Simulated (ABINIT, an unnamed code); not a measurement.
# A GW chain in ABINIT: MgH2O2 (C2), part 3 of 3

How does a plane-wave GW calculation on MgH2O2 (C2) run from the first input to the gap?

ABINIT 10.8.3; LDA and many-body steps on it, plane waves. Known limits of the many-body steps: not at the basis limit; coarse k mesh.

So far. Step 3 (Bands along the symmetry lines): The gap is 3.968 eV, as in the run before at this level. Step 4 (Empty states on the mesh, 4×4×2 mesh, 54 bands): On this mesh the gap is 3.968 eV.

## (5) Screening, 4×4×2 mesh, 50 bands, screening to 119.7 eV

The RPA dielectric matrix is built and inverted for each q.

This step: RPA screening on LDA, plane waves, norm-conserving pseudopotentials.

The input, run.abi:

```
acell 3*1.0 Angstrom
rprim 
  2.757685000000 -1.585117000000 -0.000000000000
  2.757685000000 1.585117000000 0.000000000000
  -0.421957000000 0.000000000000 4.872083000000
ntypat 3
znucl 12 1 8
natom 5
typat 1 2 2 3 3
xred 
  0.969525000000 0.030475000000 0.000000000000
  0.192992000000 0.412424000000 0.592471000000
  0.587576000000 0.807008000000 0.407529000000
  0.283862000000 0.341340000000 0.784642000000
  0.658660000000 0.716138000000 0.215358000000
pp_dirpath "pseudos"
pseudos "Mg.upf, H.upf, O.upf"
ecut 38
ngkpt 4 4 2
nshiftk 1
shiftk 0 0 0
kptopt 1
chksymbreak 0
istwfk *1
occopt 1
irdwfk 1
optdriver 3
nband 50
ecuteps 4.4
inclvkb 2
awtr 1
symchi 1
indata_prefix "in"
outdata_prefix "out"
tmpdata_prefix "tmp"
```

Launch:

```
> OMP_NUM_THREADS=1 mpirun -n 4 abinit run.abi > log
```

Numbers of over 12 decimals in the logs are rounded to 6 here.

What it wrote:

```text
.Version 10.8.3 of ABINIT. v10.8.2 released Aug 2026.

 Symmetries : space group C2 (#  5); Bravais mC (1-face-center monocl.)
[... echo of the input left out ...]
== DATASET  1 ==================================================================
-   mpi_nproc: 4, omp_nthreads: 1 (-1 if OMP is not activated)

--- !DatasetInfo
iteration_state: {dtset: 1, }
dimensions: {natom: 5, nkpt: 14, mband: 50, nsppol: 1, nspinor: 1, nspden: 1, mpw: 3246, }
cutoff_energies: {ecut:  38.0, pawecutdg:  -1.0, }
electrons: {nelect:   2.40000000E+01, charge:   0.00000000E+00, occopt:   1.00000000E+00, tsmear:   1.00000000E-02, }

 SCREENING: Calculation of the susceptibility and dielectric matrices

 Based on a program developped by R.W. Godby, V. Olevano, G. Onida, and L. Reining.
 Incorporated in ABINIT by V. Olevano, G.-M. Rignanese, and M. Torrent.
.Using double precision arithmetic ; gwpc =  8

[... cell and pseudopotentials left out ...]
--------------------------------------------------------------------------------

 ==== K-mesh for the wavefunctions ====
 Number of points in the irreducible wedge :    14
[... list of points left out ...]
 Together with  2 symmetry operations and time-reversal symmetry
 yields    32 points in the full Brillouin Zone.

 ==== Q-mesh for the screening function ====
 Number of points in the irreducible wedge :    14
[... list of points left out ...]
 Together with  2 symmetry operations and time-reversal symmetry
 yields    32 points in the full Brillouin Zone.

 setmesh: FFT mesh size selected  =    24x   24x   36
          total number of points  =        20736

 vcoul_init : cutoff-mode = AUXILIARY_FUNCTION
 q-points for optical limit:   1
     1)      0.000010    0.000020    0.000030

- screening: taking advantage of time-reversal symmetry
- Maximum band index for partially occupied states nbvw = 12
- Remaining bands to be divided among processors   nbcw = 38
- Number of bands treated by each node ~9

 Number of electrons calculated from density =   24.0000; Expected =   24.0000
 average of density, n =  0.083496
 r_s =    1.4193
 omega_plasma =   27.8732 [eV]

 calculating chi0 at frequencies [eV] :
  1    0.000000E+00    0.000000E+00
  2    0.000000E+00    2.787325E+01

--------------------------------------------------------------------------------
  q-point number  1        q = ( 0.000000, 0.000000, 0.000000) [r.l.u.]
--------------------------------------------------------------------------------
[... chi0 elements left out ...]
 For q-point:  0.000010 0.000020 0.000030
  dielectric constant =   2.5986
  dielectric constant without local fields =   2.8086

  Average fulfillment of the sum rule on Im[epsilon] for q-point    1 :     41.03  [%]
[... wings left out ...]
  q-point number  2        q = ( 0.250000, 0.000000, 0.000000) [r.l.u.]
--------------------------------------------------------------------------------
[... chi0 elements left out ...]
  Average fulfillment of the sum rule on Im[epsilon] for q-point    2 :     50.73  [%]

 [... 12 further q-points ...]
```

Numbers from this step:

```yaml
eps_infinity_with_local_fields_on_this_mesh_along_the_program_s_q_direction: 2.599
the_same_without_local_fields: 2.809
plasma_frequency: 27.87 eV
plane_waves_in_the_screening_matrix: 125
```

Local fields lower ε∞ by 7 %. On a Γ-centred mesh this coarse the value itself is usually too large, while a short band sum pulls it down.

## (6) Self-energy, 4×4×2 mesh, 50 bands, screening to 119.7 eV

The self-energy is evaluated for the states that the input lists, and the levels follow from it, in one-shot runs by the linearised quasiparticle equation.

This step: G0W0 on LDA, plane waves, norm-conserving pseudopotentials.

run.abi, as its differences from that of step 5:

```diff
@@ -26,8 +26,15 @@
 irdwfk 1
-optdriver 3
+optdriver 4
 nband 50
+gwcalctyp 0
+ecutsigx 38
+symsigma 1
+nkptgw 1
+kptgw 
+  0.0000000000 0.0000000000 0.0000000000
+bdgw 
+  11 14
 ecuteps 4.4
-inclvkb 2
-awtr 1
-symchi 1
+irdscr 1
+ppmodel 1
 indata_prefix "in"
```

What it wrote:

```text
.Version 10.8.3 of ABINIT. v10.8.2 released Aug 2026.

 Symmetries : space group C2 (#  5); Bravais mC (1-face-center monocl.)
[... echo of the input left out ...]
== DATASET  1 ==================================================================
-   mpi_nproc: 4, omp_nthreads: 1 (-1 if OMP is not activated)

--- !DatasetInfo
iteration_state: {dtset: 1, }
dimensions: {natom: 5, nkpt: 14, mband: 50, nsppol: 1, nspinor: 1, nspden: 1, mpw: 3246, }
cutoff_energies: {ecut:  38.0, pawecutdg:  -1.0, }
electrons: {nelect:   2.40000000E+01, charge:   0.00000000E+00, occopt:   1.00000000E+00, tsmear:   1.00000000E-02, }

 SIGMA: Calculation of the GW corrections

 Based on a program developped by R.W. Godby, V. Olevano, G. Onida, and L. Reining.
 Incorporated in ABINIT by V. Olevano, G.-M. Rignanese, and M. Torrent.
.Using double precision arithmetic ; gwpc =  8

[... cell and pseudopotentials left out ...]
--------------------------------------------------------------------------------

 ==== K-mesh for the wavefunctions ====
 Number of points in the irreducible wedge :    14
[... list of points left out ...]
 Together with  2 symmetry operations and time-reversal symmetry
 yields    32 points in the full Brillouin Zone.

 ==== Q-mesh for screening function ====
 Number of points in the irreducible wedge :    14
[... list of points left out ...]
 Together with  2 symmetry operations and time-reversal symmetry
 yields    32 points in the full Brillouin Zone.

 vcoul_init : cutoff-mode = AUXILIARY_FUNCTION
 q-points for optical limit:   1
     1)      0.000010    0.000020    0.000030
 setmesh: FFT mesh size selected  =    36x   36x   54
          total number of points  =        69984

 Number of electrons calculated from density =   24.0000; Expected =   24.0000
 average of density, n =  0.083496
 r_s =    1.4193
 omega_plasma =   27.8732 [eV]

 === KS Band Gaps ===
  >>>> For spin  1
   Minimum direct gap =   3.9678 [eV], located at k-point      :   0.0000  0.0000  0.0000
   Fundamental gap    =   3.9678 [eV], Top of valence bands at :   0.0000  0.0000  0.0000
                                       Bottom of conduction at :   0.0000  0.0000  0.0000
 SIGMA fundamental parameters:
 PLASMON POLE MODEL  1
 number of plane-waves for SigmaX                 3215
 number of plane-waves for SigmaC and W            125
 number of plane-waves for wavefunctions          3215
 number of bands                                    50
 number of independent spin polarizations            1
 number of spinorial components                      1
 number of k-points in IBZ                          14
 number of q-points in IBZ                          14
 number of symmetry operations                       2
 number of k-points in BZ                           32
 number of q-points in BZ                           32
 number of frequencies for dSigma/dE                 9
 frequency step for dSigma/dE [eV]                0.25
 number of omega for Sigma on real axis              0
 max omega for Sigma on real axis  [eV]           0.00
 zcut for avoiding poles [eV]                     0.10

 EPSILON^-1 parameters (SCR file):
 dimension of the eps^-1 matrix on file            125
 dimension of the eps^-1 matrix used               125
 number of plane-waves for wavefunctions          3215
 number of bands                                    50
 number of q-points in IBZ                          14
 number of frequencies                               2
 number of real frequencies                          1
 number of imag frequencies                          1

 matrix elements of self-energy operator (all in [eV])

 Perturbative Calculation

--- !SelfEnergy_ee
iteration_state: {dtset: 1, }
kpoint     : [   0.000,    0.000,    0.000, ]
spin       : 1
KS_gap     :    3.968
QP_gap     :    6.866
Delta_QP_KS:    2.898
data: !SigmaeeData |
     Band     E0 <VxcDFT>   SigX SigC(E0)      Z dSigC/dE  Sig(E)    E-E0       E
       11   0.244 -19.618 -25.623   4.447   0.806  -0.241 -20.873  -1.255  -1.011
       12   0.279 -19.664 -25.588   4.401   0.806  -0.240 -20.892  -1.228  -0.949
       13   4.247 -11.595  -6.750  -2.909   0.863  -0.159  -9.924   1.671   5.917
       14   8.714  -9.711  -4.378  -3.233   0.871  -0.148  -7.882   1.829  10.543

== END DATASET(S) ==============================================================
================================================================================

 -outvars: echo values of variables after computation  --------
           etotal      0.0000000000E+00
            nband          50
             nkpt          14
          spgroup           5
 [... the other variables as echoed above ...]

 Calculation completed.
```

This step gave:

```
G0W0 gap on the points computed              : 6.866 eV
starting gap on the mesh                     : 3.968 eV
k of the valence top                         : 0, 0, 0
k of the conduction bottom                   : 0, 0, 0
Z at the valence top                         : 0.806
Z at the conduction bottom                   : 0.863
least direct G0W0 gap on the computed points : 6.866 eV
```

The gap on the mesh goes from 3.97 eV to 6.87 eV, a correction of +2.90 eV.

Limits: finite bands, cutoff and mesh; coarse k mesh. v1 is the top filled band, c1 the lowest empty one. Levels before and after the correction, in eV, zero at the valence-band top of each column:

|  | conduction bottom | valence top |
| --- | --- | --- |
| Kohn-Sham | 3.97 | 0.00 |
| G0W0 | 6.87 | 0.00 |

|  | level | energy (eV) |
| --- | --- | --- |
| Kohn-Sham | Γ v2 | -0.035 |
| Kohn-Sham | Γ v1 | 0.000 |
| Kohn-Sham | Γ c1 | 3.968 |
| Kohn-Sham | Γ c2 | 8.435 |
| G0W0 | Γ v2 | -0.062 |
| G0W0 | Γ v1 | 0.000 |
| G0W0 | Γ c1 | 6.866 |
| G0W0 | Γ c2 | 11.492 |

## (8) Summary of results

```json
{
  "LDA gap": "3.97 eV, direct",
  "G0W0 gap on the mesh": "6.87 eV",
  "GW settings": "4×4×2 mesh, 50 bands, screening to 119.7 eV, Godby-Needs plasmon pole",
  "known limits": "not at the basis limit; coarse k mesh"
}
```

G0W0 moves the gap on the mesh from 3.97 eV to 6.87 eV (+2.90 eV), with Z of 0.81 and 0.86 at the edges. Local fields lower the RPA ε∞ on this mesh from 2.81 to 2.60; a Γ-centred mesh this coarse tends to raise both, most where the direct gap is narrow, while a short band sum lowers them. Only 1 of the mesh's irreducible points was corrected, so a valley elsewhere could overtake. The dearest step here is «ground state». Bands and cutoff are finite, so the gap is not at the basis limit. The miss can reach some tenths of an eV and take either sign; the mesh is an error of its own. In the G0W0 run levels were corrected at 1 k point alone, so a gap called «on the mesh» is the least over those, and an edge elsewhere would be missed. The 4×4×2 mesh is coarse for this cell, which bears on the long-range parts of exchange and screening.

[Paths, hosts, dates, memory and timing lines, banners, echoed tables and standing remarks are left out of the program output.]

[Logs are printed without paths, hosts, clocks, repeated set-up lines and the standing remarks that a program may print on its own settings, such as how far it seeks lower states.]

[Runs of the session that timed out or met a known fault of the program may be left out.]

[Hosts, paths, dates, database ids (printed as entryN), source tags and the programs' standing remarks are cut or masked in the printed files.]

[G0W0 gaps are taken among the corrected bands and points alone; a level outside them can change the order at an edge.]

[Where the unnamed code stands beside ABINIT at settings called matched, ABINIT's density can come from a denser mesh and the files from another edition; pairs whose starting gaps differed by over 0.03 eV were left out, so agreement reads better than it is.]
